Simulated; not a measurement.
## CoTe: parallel and opposed starts

A self-consistent run ends on one state, which hangs on the start. Several orders of CoTe are therefore started and their energies compared.

Method: LDA with U = 4.55 eV on Co d; plane-wave spin-polarised DFT, collinear, default PAW files, self-consistent single point.

The database entry behind the starting cell differs from later determinations by our own check (0.1 to 0.3 % short, probably kX units), so it need not match the best structure at ambient conditions.

**1. The starting structure**

The structure is hexagonal, space group P6_3/mmc (No. 194). Conventional cell: a = 3.886 Å, b = 3.886 Å, c = 5.360 Å, α = 90.00°, β = 90.00°, γ = 120.00°. Co has 6 Te at 2.61 Å and 2 Co at 2.68 Å nearest. Te has 6 Co at 2.61 Å nearest. Farther neighbours and most contacts between anions are not listed.

As a file:

```cif
data_structure
_symmetry_space_group_name_H-M 'P 1'
_symmetry_Int_Tables_number 1
_cell_length_a 3.8860
_cell_length_b 3.8860
_cell_length_c 5.3600
_cell_angle_alpha 90.000
_cell_angle_beta 90.000
_cell_angle_gamma 120.000
_cell_volume 70.10
loop_
_atom_site_label
_atom_site_type_symbol
_atom_site_fract_x
_atom_site_fract_y
_atom_site_fract_z
_atom_site_occupancy
Co1 Co 0.00000 0.00000 0.00000 1
Co2 Co 0.00000 0.00000 0.50000 1
Te3 Te 0.33333 0.66667 0.25000 1
Te4 Te 0.66667 0.33333 0.75000 1
```

**2. Order 1, typed as ferro ++**

The first start has every moment pointing the same way.

File input.yaml:

```yaml
crystal:
  lattice:
    - [3.886, 0.0, 0.0]
    - [-1.943, 3.3653747191, 0.0]
    - [0.0, 0.0, 5.36]
  atoms:
    - { symbol: Co, position: [0.0, 0.0, 0.0], spin: 3.0 }
    - { symbol: Co, position: [0.0, 0.0, 0.5], spin: 3.0 }
    - { symbol: Te, position: [0.3333333333, 0.6666666667, 0.25] }
    - { symbol: Te, position: [0.6666666667, 0.3333333333, 0.75] }
magnetization:
  spin_polarized: true
kpoints:
  mp_grid: { grid: [10, 10, 6] }
hamiltonian:
  xc: lda
  hubbard: { sites: [{ species: Co, l: d, u_eff: 4.55 }] }
scf:
  occupations: { method: fermi_dirac, width: 0.05 }
checkpoint:
  write: ground.run
  compress: false
  write_wavefunctions: false
  write_every: 100000
```

The run is started by

```console
$ dft run input.yaml --threads 2 --pin off --max-ram 5120MiB --backend cpu --events-out ev --progress --plain --runs-dir out
```

Numbers of over 12 decimals in the logs are rounded to 6 here.

Log:

```text
Co: projections on atomic orbitals take those of the free atom [Ne] 3s2 3p6 3d7 4s2, of charge +0.00 (hamiltonian.pseudopotentials.projection_atoms); the dataset's partial waves leave at most 1.4e-6 of an orbital's norm unspanned inside its sphere
Te: projections on atomic orbitals take those of the free atom [Kr] 4d10 5s2 5p4, of charge +0.00 (hamiltonian.pseudopotentials.projection_atoms); the dataset's partial waves leave at most 7.8e-6 of an orbital's norm unspanned inside its sphere
Engine: dft, aarch64-unknown-linux-gnu
Pseudopotentials: kind: paw
Pseudopotential: Co, paw, valence charge 17, recommended cutoff 420 eV (normal), Co.paw
Pseudopotential: Te, paw, valence charge 16, recommended cutoff 420 eV (normal), Te.paw
Functional definition: SPW92
  exchange = slater_x
  correlation = pw_c
Crystal: 4 atoms, lattice volume = 70.097 Å³
Basis set: ecut = 420 eV, 1397 PW (Γ)
Bands: 44, of which v1, the nominal top of the filled ones, is band 33 counted from 1 (32 counted from 0)
Symmetry: 24 space group operations
Space group: P63/mmc (ITA 194), of the structure as read, at distance tolerance 4.1e-5 Å
Magnetic group: BNS 194.263 (UNI 1493), of the structure as read, at distance tolerance 4.1e-5 Å
k-points: 56 of 600
Non-local potential: Co, projectors of the file, l = 0: 3, l = 1: 2, l = 2: 3, l = 3: 1
Non-local potential: Te, projectors of the file, l = 0: 2, l = 1: 2, l = 2: 2, l = 3: 2
PAW form: soft (Blöchl's): semilocal exchange-correlation on the pseudo side does not see the compensation charge
PAW frozen core: Co, regenerated for the run's functional, and the local potential with it (the file was generated under x = pbe(κ = 0.804, μ = 0.219515), c = pbe(β = 0.066725))
PAW frozen core: Te, regenerated for the run's functional, and the local potential with it (the file was generated under x = pbe(κ = 0.804, μ = 0.219515), c = pbe(β = 0.066725))
PAW one-centre angular grid: Co, 590 points (default); XC on 64 Gauss nodes
PAW one-centre angular grid: Te, 590 points (default); XC on 64 Gauss nodes
Initial density: superposition of atomic densities (chi_scale 0.1, normalization cell)
Starting moments: Σ|m| = 6 μB on 2 of 4 sites
Initial wavefunctions: pseudopotential atomic-orbital guess
Functional: x = slater, c = lda
SCF iter   1: F=—  HF=-23773.999160 eV  |F-HF|=—  |Δ(HF+E_count)|=         —  Δρ=1.96e-1 (↑4.05e-2 ↓1.96e-1)  dr2=2.13e1  dr2_m=8.23e0  M=2.324 μB ∫|m|=2.643 μB  β_m=0.30  ethr=3.10e-3  ⟨swp⟩=7.6  Hψ=19982  notcnv=0  defer=14
preconditioner: auto → Kerker (q_TF=auto, 2.701 Å⁻¹)  [metal: Δε(μ)=0.029 eV  Ē_g=10.993 eV  σ=0.050 eV  W_gap=0.14  n_scr=22 (ndim 8)  ℏωp=24.3 eV  f_vac=0.000  D(μ)=2.72/eV (n_scr^D=22)]
spin=Collinear: Kerker preconditioning applied to the charge; magnetization (m = ρ↑ − ρ↓) channel mixes plain (no charge-response kernel on spin).
SCF iter   2: F=—  HF=-23773.597692 eV  |F-HF|=—  |Δ(HF+E_count)|=   4.01e-1  Δρ=6.41e-2 (↑6.41e-2 ↓4.78e-2)  dr2=1.40e0  dr2_m=1.60e0  M=3.146 μB ∫|m|=3.443 μB  β_m=0.30  ethr=3.10e-3  ⟨swp⟩=3.0  Hψ=11095  notcnv=0  defer=406
SCF iter   3: F=—  HF=-23774.038092 eV  |F-HF|=—  |Δ(HF+E_count)|=   4.40e-1  Δρ=5.69e-2 (↑4.22e-2 ↓5.69e-2)  dr2=1.58e0  dr2_m=1.39e0  M=2.832 μB ∫|m|=3.182 μB  β_m=0.30  ethr=2.12e-3  ⟨swp⟩=2.1  Hψ=6830  notcnv=0  defer=371
SCF iter   4: F=—  HF=-23774.434423 eV  |F-HF|=—  |Δ(HF+E_count)|=   3.96e-1  Δρ=4.11e-2 (↑4.11e-2 ↓2.65e-2)  dr2=2.55e0  dr2_m=1.37e-1  M=3.489 μB ∫|m|=3.769 μB  β_m=1.00  ethr=2.12e-3  ⟨swp⟩=3.0  Hψ=7876  notcnv=0  defer=367
SCF iter   5: F=—  HF=-23774.565836 eV  |F-HF|=—  |Δ(HF+E_count)|=   1.31e-1  Δρ=1.72e-2 (↑1.72e-2 ↓1.14e-2)  dr2=6.90e-2  dr2_m=1.13e-1  M=3.057 μB ∫|m|=3.513 μB  β_m=0.30  ethr=2.12e-3  ⟨swp⟩=2.0  Hψ=6620  notcnv=0  defer=383
SCF iter   6: F=—  HF=-23774.862460 eV  |F-HF|=—  |Δ(HF+E_count)|=   2.97e-1  Δρ=3.30e-2 (↑6.27e-3 ↓3.30e-2)  dr2=5.12e-1  dr2_m=2.22e-1  M=2.770 μB ∫|m|=3.339 μB  β_m=0.30  ethr=1.04e-4  ⟨swp⟩=3.0  Hψ=9895  notcnv=0  defer=383
Mixer restart at iter 6: flushing history
spin-set hold released at iteration 6 (site moments contracting): the magnetisation degrees of freedom join the quasi-Newton model from the next iteration; the mixer history was flushed
SCF iter   7: F=—  HF=-23775.000559 eV  |F-HF|=—  |Δ(HF+E_count)|=   1.38e-1  Δρ=1.60e-2 (↑1.25e-2 ↓1.60e-2)  dr2=4.20e-2  dr2_m=1.23e-1  M=2.740 μB ∫|m|=3.400 μB  β_m=0.50  ethr=1.04e-4  ⟨swp⟩=2.2  Hψ=10203  notcnv=0  defer=400
SCF iter   8: F=—  HF=-23775.268664 eV  |F-HF|=—  |Δ(HF+E_count)|=   2.68e-1  Δρ=2.38e-2 (↑3.53e-3 ↓2.38e-2)  dr2=2.56e-1  dr2_m=1.03e-1  M=2.481 μB ∫|m|=3.342 μB  β_m=0.42  ethr=6.37e-5  ⟨swp⟩=2.1  Hψ=9078  notcnv=0  defer=400
SCF iter   9: F=—  HF=-23775.380677 eV  |F-HF|=—  |Δ(HF+E_count)|=   1.12e-1  Δρ=7.51e-3 (↑7.51e-3 ↓5.76e-3)  dr2=1.13e-2  dr2_m=2.12e-2  M=2.339 μB ∫|m|=3.360 μB  β_m=0.76  ethr=6.37e-5  ⟨swp⟩=2.5  Hψ=9868  notcnv=0  defer=443
[...]
SCF 1 converged in 17 iterations: F = -23775.406654 eV  dr2 = 1.59e-8
  greatest PAW one-centre occupation: 1.004 electrons in one spin orbital (limit 2), on the Co atom at site 1 (counted from 0), in its partial waves of l = 1
Symmetry: 1 space group operations
k-points: 304 of 600 (time reversal used)
[...]
preconditioner: auto → Kerker (q_TF=auto, 2.701 Å⁻¹)  [metal: Δε(μ)=0.036 eV  Ē_g=10.995 eV  σ=0.050 eV  W_gap=0.17  n_scr=22 (ndim 8)  ℏωp=24.3 eV  f_vac=0.000  D(μ)=2.77/eV (n_scr^D=22)]
spin=Collinear: Kerker preconditioning applied to the charge; magnetization (m = ρ↑ − ρ↓) channel mixes plain (no charge-response kernel on spin).
[...]
Mixer restart at iter 18: flushing history
SCF iter  19: F=—  HF=-23775.406654 eV  |F-HF|=—  |Δ(HF+E_count)|=         —  Δρ=3.99e-5 (↑3.99e-5 ↓2.72e-5)  dr2=1.62e-6  dr2_m=4.59e-8  M=2.312 μB ∫|m|=3.363 μB  β_m=0.65  ethr=3.76e-9  ⟨swp⟩=4.4  Hψ=80398  notcnv=0  defer=1433
SCF iter  20: F=—  HF=-23775.406654 eV  |F-HF|=—  |Δ(HF+E_count)|=   1.33e-7  Δρ=2.17e-5 (↑1.68e-5 ↓2.17e-5)  dr2=7.48e-7  dr2_m=9.99e-9  M=2.312 μB ∫|m|=3.363 μB  β_m=0.57  ethr=2.45e-9  ⟨swp⟩=2.0  Hψ=51681  notcnv=0  defer=1423
SCF iter  21: F=—  HF=-23775.406654 eV  |F-HF|=—  |Δ(HF+E_count)|=   1.43e-7  Δρ=1.71e-5 (↑1.71e-5 ↓1.26e-5)  dr2=3.66e-7  dr2_m=9.84e-9  M=2.312 μB ∫|m|=3.363 μB  β_m=0.64  ethr=1.13e-9  ⟨swp⟩=2.0  Hψ=42935  notcnv=0  defer=1423
SCF iter  22: F=-23775.406654 eV  HF=-23775.406654 eV  |F-HF|=3.49e-9  |Δ(HF+E_count)|=   2.66e-8  Δρ=4.00e-6 (↑3.85e-6 ↓4.00e-6)  dr2=3.43e-8  dr2_m=2.68e-9  M=2.312 μB ∫|m|=3.363 μB  ethr=1.52e-10  ⟨swp⟩=1.1  Hψ=56954  notcnv=0
SCF 2 converged in 22 iterations: F = -23775.406654 eV  dr2 = 3.43e-8
an SCF from ferromagnetic starting moments (3.00, 3.00, 0.00, 0.00 Bohr magnetons, atom by atom) closed no lower than the state that the run had reached (+0.00 meV in free energy), which stands; the SCF set out from the atoms and, under a Hubbard term, can stand on another filling of the shells than the run's state, so that by this SCF it is not known whether that order lies lower
Symmetry: 8 space group operations
k-points: 124 of 600
Initial density: read from a saved state, or passed on in memory by an earlier SCF of this step, an earlier step, the calling program or the single point that the run made first
Starting moments: Σ|m| = 6 μB on 2 of 4 sites; this step starts from the density that it was given
iter 1 solved again at ethr=2.86e-11 eV; its pass at ethr=1.52e-6 eV (dr2=1.89e-8 eV) is discarded
SCF iter   1: F=—  HF=-23775.406654 eV  |F-HF|=—  |Δ(HF+E_count)|=         —  Δρ=4.46e-6 (↑1.28e-6 ↓4.46e-6)  dr2=1.58e-8  dr2_m=2.81e-9  M=2.312 μB ∫|m|=3.363 μB  ethr=2.86e-11  ⟨swp⟩=1.2  Hψ=112023  notcnv=0
preconditioner: auto → Kerker (q_TF=auto, 2.701 Å⁻¹)  [metal: Δε(μ)=0.087 eV  Ē_g=10.542 eV  σ=0.050 eV  W_gap=0.41  n_scr=22 (ndim 8)  ℏωp=24.3 eV  f_vac=0.007  D(μ)=0.97/eV (n_scr^D=2)]
spin=Collinear: Kerker preconditioning applied to the charge; magnetization (m = ρ↑ − ρ↓) channel mixes plain (no charge-response kernel on spin).
SCF iter   2: F=—  HF=-23775.394710 eV  |F-HF|=—  |Δ(HF+E_count)|=   1.19e-2  Δρ=1.97e-3 (↑1.50e-3 ↓1.97e-3)  dr2=5.78e-3  dr2_m=1.79e-4  M=2.321 μB ∫|m|=3.363 μB  ethr=1.52e-6  ⟨swp⟩=1.0  Hψ=40890  notcnv=0
SCF iter   3: F=—  HF=-23775.406187 eV  |F-HF|=—  |Δ(HF+E_count)|=   1.15e-2  Δρ=6.35e-4 (↑6.35e-4 ↓5.25e-4)  dr2=5.39e-4  dr2_m=2.35e-5  M=2.312 μB ∫|m|=3.359 μB  ethr=1.52e-6  ⟨swp⟩=1.0  Hψ=31651  notcnv=0
SCF iter   4: F=—  HF=-23775.406635 eV  |F-HF|=—  |Δ(HF+E_count)|=   4.49e-4  Δρ=1.36e-4 (↑6.87e-5 ↓1.36e-4)  dr2=1.75e-5  dr2_m=1.27e-6  M=2.312 μB ∫|m|=3.363 μB  ethr=1.18e-6  ⟨swp⟩=1.0  Hψ=22866  notcnv=0
an SCF along what the orbitals of the run's state read of its open shells (or to have them read: on a GPU, or by another smearing), with 16 of the crystal's symmetry operations given up (124 k-points in place of 56), reached no lower state that the run goes on to. This is no proof of a minimum
SCF converged after 17 iterations
Magnetization: 2.3124 μB (34.1562 up, 31.8438 down)
Absolute magnetization: 3.3644 μB (∫|ρ↑−ρ↓|, with the PAW one-centre terms)
Spin contamination: 0.4365 ħ² per cell (⟨S²⟩ above its minimum at these occupations)
Per-site moments (μB) at R_I (Å): [(1.408835, 1.077981), (1.408835, 1.077981), (-0.145638, 1.077981), (-0.145638, 1.077981)]
Free energy (F): -23775.406654 eV
Harris-Foulkes:  -23775.406654 eV  (|F-HF|=5.30e-9)
Internal energy: -23775.398059 eV  (E = F + TS)
E sigma→0 (E₀):  -23775.402357 eV
Entropy (-TS):   -0.008595 eV (-2.149 meV/atom)
Fermi energy:    15.068750 eV
--- Per-component energies (eV) ---
  E_band       = -937.314033
  E_kinetic    = 1278.063325
  E_local      = -8696.548005  (includes V_loc(G=0)·N_el)
  E_nonlocal   = 336.236198
  E_hartree    = 4282.967848
  E_xc         = -563.492963
  E_vxc        = -619.781901  (∫ρ·V_xc dr)
  E_hubbard    = 3.277794  (on-site DFT+U / exact-exchange correction)
  E_vhub       = -29.839512  (the Hubbard potential's part of the band-sum identity)
  E_paw        = -11941.906884  (= ΣΔE_a)
  E_vpaw       = -1771.371906  (= ΣTr[D̂ρ^β])
  E_aug_tail   = -0.000323  (compensation charges beyond the density's cutoff)
  E_ewald      = -8476.188872
  E_core_change = 2.193824  (= ΣΔE_core)
  E_smearing   = -0.008595  (= −TS)
  E_closure    = -0.000000  (closes the sum)
  Σ components = -23775.406654   (vs F -23775.406654, Δ=0.00e0)
Occupation matrices written to <dir>
```

It took 9.1 min on 2 threads of Arm Neoverse N1, shared host; peak memory 2.2 GiB; 18 min of CPU time.

Site moment by atom:

| atom | site moment (μB) |
| --- | --- |
| Co1 | 1.41 |
| Co2 | 1.41 |
| Te3 | -0.15 |
| Te4 | -0.15 |

The run ends ferromagnetic, with moments up to 1.41 μB.

**3. Start 2: antiferro q=(0,1/2,0) +−−+**

Wavevectors q are in fractions of the reciprocal vectors of the first cell as typed.

Now an order with opposed moments, at the same cutoff and smearing.

The shells start from the occupation matrices of the lowest run so far, in the hope that the orders share one orbital state.

This order needs a doubled cell of 8 atoms.

File input.yaml:

```yaml
crystal:
  lattice:
    - [3.886, 0.0, 0.0]
    - [-3.886, 6.7307494382, 0.0]
    - [0.0, 0.0, 5.36]
  atoms:
    - { symbol: Co, position: [0.0, 0.0, 0.0], spin: 3.0 }
    - { symbol: Co, position: [0.0, 0.5, 0.0], spin: -3.0 }
    - { symbol: Co, position: [0.0, 0.0, 0.5], spin: -3.0 }
    - { symbol: Co, position: [0.0, 0.5, 0.5], spin: 3.0 }
    - { symbol: Te, position: [0.3333333333, 0.3333333334, 0.25] }
    - { symbol: Te, position: [0.3333333333, 0.8333333333, 0.25] }
    - { symbol: Te, position: [0.6666666667, 0.1666666666, 0.75] }
    - { symbol: Te, position: [0.6666666667, 0.6666666666, 0.75] }
magnetization:
  spin_polarized: true
kpoints:
  mp_grid: { grid: [10, 5, 6] }
hamiltonian:
  xc: lda
  hubbard:
    occupation_matrices:
      a0_more:
        matrix:
          - [0.9524, 0.0, 0.0, 0.0, 0.0]
          - [0.0, 0.9391, 0.0, 0.0, -0.0305]
          - [0.0, 0.0, 0.9391, -0.0305, 0.0]
          - [0.0, 0.0, -0.0305, 0.9415, 0.0]
          - [0.0, -0.0305, 0.0, 0.0, 0.9415]
      a0_less:
        matrix:
          - [0.948, 0.0, 0.0, 0.0, 0.0]
          - [0.0, 0.4568, 0.0, 0.0, -0.3541]
          - [0.0, 0.0, 0.4568, -0.3541, 0.0]
          - [0.0, 0.0, -0.3541, 0.7118, 0.0]
          - [0.0, -0.3541, 0.0, 0.0, 0.7118]
      a1_more:
        matrix:
          - [0.9524, 0.0, 0.0, 0.0, 0.0]
          - [0.0, 0.9391, 0.0, 0.0, 0.0305]
          - [0.0, 0.0, 0.9391, 0.0305, 0.0]
          - [0.0, 0.0, 0.0305, 0.9415, 0.0]
          - [0.0, 0.0305, 0.0, 0.0, 0.9415]
      a1_less:
        matrix:
          - [0.948, 0.0, 0.0, 0.0, 0.0]
          - [0.0, 0.4568, 0.0, 0.0, 0.3541]
          - [0.0, 0.0, 0.4568, 0.3541, 0.0]
          - [0.0, 0.0, 0.3541, 0.7118, 0.0]
          - [0.0, 0.3541, 0.0, 0.0, 0.7118]
    sites:
      - { site: 0, l: d, u_eff: 4.55, starting_ns: [{ spin: up, occupation_matrix: a0_more }, { spin: down, occupation_matrix: a0_less }] }
      - { site: 1, l: d, u_eff: 4.55, starting_ns: [{ spin: up, occupation_matrix: a0_less }, { spin: down, occupation_matrix: a0_more }] }
      - { site: 2, l: d, u_eff: 4.55, starting_ns: [{ spin: up, occupation_matrix: a1_less }, { spin: down, occupation_matrix: a1_more }] }
      - { site: 3, l: d, u_eff: 4.55, starting_ns: [{ spin: up, occupation_matrix: a1_more }, { spin: down, occupation_matrix: a1_less }] }
scf:
  occupations: { method: fermi_dirac, width: 0.05 }
  lower_state_search: "off"
checkpoint:
  write: ground.run
  compress: false
  write_wavefunctions: false
  write_every: 100000
```

Log:

```text
[...]
Crystal: 8 atoms, lattice volume = 140.195 Å³
Basis set: ecut = 420 eV, 2759 PW (Γ)
Bands: 87, of which v1, the nominal top of the filled ones, is band 66 counted from 1 (65 counted from 0)
Symmetry: 8 space group operations
[...]
k-points: 72 of 300
[...]
Starting moments: Σ|m| = 12 μB on 4 of 8 sites
Starting magnetic order: antiferromagnet; a translation exchanges its spin sublattices: spin-degenerate at every k-point
[...]
SCF iter   1: F=—  HF=-47554.723808 eV  |F-HF|=—  |Δ(HF+E_count)|=         —  Δρ=1.40e-1 (↑1.40e-1 ↓1.40e-1)  dr2=3.93e1  dr2_m=1.61e1  M=0.000 μB ∫|m|=5.735 μB  β_m=0.30  ethr=3.10e-3  ⟨swp⟩=5.7  Hψ=22928  notcnv=0  defer=161
[...]
SCF iter  18: F=-47550.643813 eV  HF=-47550.643813 eV  |F-HF|=3.23e-8  |Δ(HF+E_count)|=   1.47e-8  Δρ=3.00e-6 (↑3.00e-6 ↓3.00e-6)  dr2=3.88e-8  dr2_m=4.02e-10  M=0.000 μB ∫|m|=6.696 μB  ethr=7.58e-11  ⟨swp⟩=2.0  Hψ=11301  notcnv=0
SCF 1 converged in 18 iterations: F = -47550.643813 eV  dr2 = 3.88e-8
[...]
SCF converged after 18 iterations
Magnetization: 0.0000 μB (66.0000 up, 66.0000 down)
Absolute magnetization: 6.7186 μB (∫|ρ↑−ρ↓|, with the PAW one-centre terms)
[...]
Per-site moments (μB) at R_I (Å): [(1.468891, 1.077981), (-1.468891, 1.077981), (-1.468891, 1.077981), (1.468891, 1.077981), (4.9124601869572305e-17, 1.077981), (-6.20849410066334e-17, 1.077981), (-1.9179626805103982e-16, 1.077981), (2.1265445483054213e-16, 1.077981)]
Free energy (F): -47550.643813 eV
[...]
Internal energy: -47550.627984 eV  (E = F + TS)
E sigma→0 (E₀):  -47550.635898 eV
Entropy (-TS):   -0.015830 eV (-1.979 meV/atom)
Fermi energy:    15.047776 eV
[...]
--- Specified on-site occupations, and those of the state reported ---
  electrons in the specified blocks: 31.9952 specified, 32.0429 found
  site 3 (l=d) ↓: largest change of an orbital's occupation 0.0689; electrons 3.2852 specified, 3.2708 found; spectral distance 0.0531
[...]
site 1 (l=d) ↑: largest change of an orbital's occupation 0.0689; electrons 3.2852 specified, 3.2708 found; spectral distance 0.0531
[...]
Occupation matrices written to <dir>
```

It took 89 s on 2 threads; peak memory 1.4 GiB.

Site moment by atom:

| atom | site moment (μB) |
| --- | --- |
| Co1 | 1.47 |
| Co2 | -1.47 |
| Co3 | -1.47 |
| Co4 | 1.47 |
| Te5 | 0.00 |
| Te6 | 0.00 |
| Te7 | 0.00 |
| Te8 | 0.00 |

The run ends antiferromagnetic, with moments up to 1.47 μB, 21.2 meV an atom above the first run in free energy.

**4. Start 3: antiferro q=(0,1/2,0) +−+−**

A self-consistent run from these starting moments shows which magnetic state they lead to.

To compare like with like, the orbital state of the lowest run so far is carried over.

The cell is doubled to 8 atoms to hold this order.

input.yaml, as its differences from that of step 3:

```diff
@@ -8,4 +8,4 @@
     - { symbol: Co, position: [0.0, 0.5, 0.0], spin: -3.0 }
-    - { symbol: Co, position: [0.0, 0.0, 0.5], spin: -3.0 }
-    - { symbol: Co, position: [0.0, 0.5, 0.5], spin: 3.0 }
+    - { symbol: Co, position: [0.0, 0.0, 0.5], spin: 3.0 }
+    - { symbol: Co, position: [0.0, 0.5, 0.5], spin: -3.0 }
     - { symbol: Te, position: [0.3333333333, 0.3333333334, 0.25] }
@@ -53,4 +53,4 @@
       - { site: 1, l: d, u_eff: 4.55, starting_ns: [{ spin: up, occupation_matrix: a0_less }, { spin: down, occupation_matrix: a0_more }] }
-      - { site: 2, l: d, u_eff: 4.55, starting_ns: [{ spin: up, occupation_matrix: a1_less }, { spin: down, occupation_matrix: a1_more }] }
-      - { site: 3, l: d, u_eff: 4.55, starting_ns: [{ spin: up, occupation_matrix: a1_more }, { spin: down, occupation_matrix: a1_less }] }
+      - { site: 2, l: d, u_eff: 4.55, starting_ns: [{ spin: up, occupation_matrix: a1_more }, { spin: down, occupation_matrix: a1_less }] }
+      - { site: 3, l: d, u_eff: 4.55, starting_ns: [{ spin: up, occupation_matrix: a1_less }, { spin: down, occupation_matrix: a1_more }] }
 scf:
```

Log:

```text
[...]
Crystal: 8 atoms, lattice volume = 140.195 Å³
Basis set: ecut = 420 eV, 2759 PW (Γ)
Bands: 87, of which v1, the nominal top of the filled ones, is band 66 counted from 1 (65 counted from 0)
Symmetry: 8 space group operations
[...]
k-points: 72 of 300
[...]
Starting moments: Σ|m| = 12 μB on 4 of 8 sites
[...]
Free energy (F): -47550.187496 eV
[...]
Internal energy: -47550.157948 eV  (E = F + TS)
E sigma→0 (E₀):  -47550.172722 eV
Entropy (-TS):   -0.029548 eV (-3.694 meV/atom)
Fermi energy:    15.141203 eV
[...]
--- Specified on-site occupations, and those of the state reported ---
  electrons in the specified blocks: 31.9952 specified, 31.9515 found
[...]
Occupation matrices written to <dir>
[key lines of the parts left out:]
SCF converged after 22 iterations
Magnetization: 0.0000 μB (66.0000 up, 66.0000 down)
```

The job ended after 3.9 min (2 threads; peak memory 1.6 GiB).

Site moment by atom:

| atom | site moment (μB) |
| --- | --- |
| Co1 | 1.47 |
| Co2 | -1.47 |
| Co3 | 1.47 |
| Co4 | -1.47 |
| Te5 | 0.01 |
| Te6 | -0.01 |
| Te7 | -0.01 |
| Te8 | 0.01 |

The run ends antiferromagnetic, with moments up to 1.47 μB, 78.2 meV an atom above the first run in free energy.

(Continued in part 2 of 2.)

[Logs and program files are shortened in this print: banners, set-up blocks, solver, clock and traceback lines can be left out without a mark of their own.]

[Logs are printed without paths, hosts, clocks, repeated set-up lines and the standing remarks that a program may print on its own settings, such as how far it seeks lower states.]

[Hosts, paths, dates, database ids (printed as entryN), source tags and the programs' standing remarks are cut or masked in the printed files.]

[Where a cell is said to come from a database of computed structures, the database is the Materials Project.]
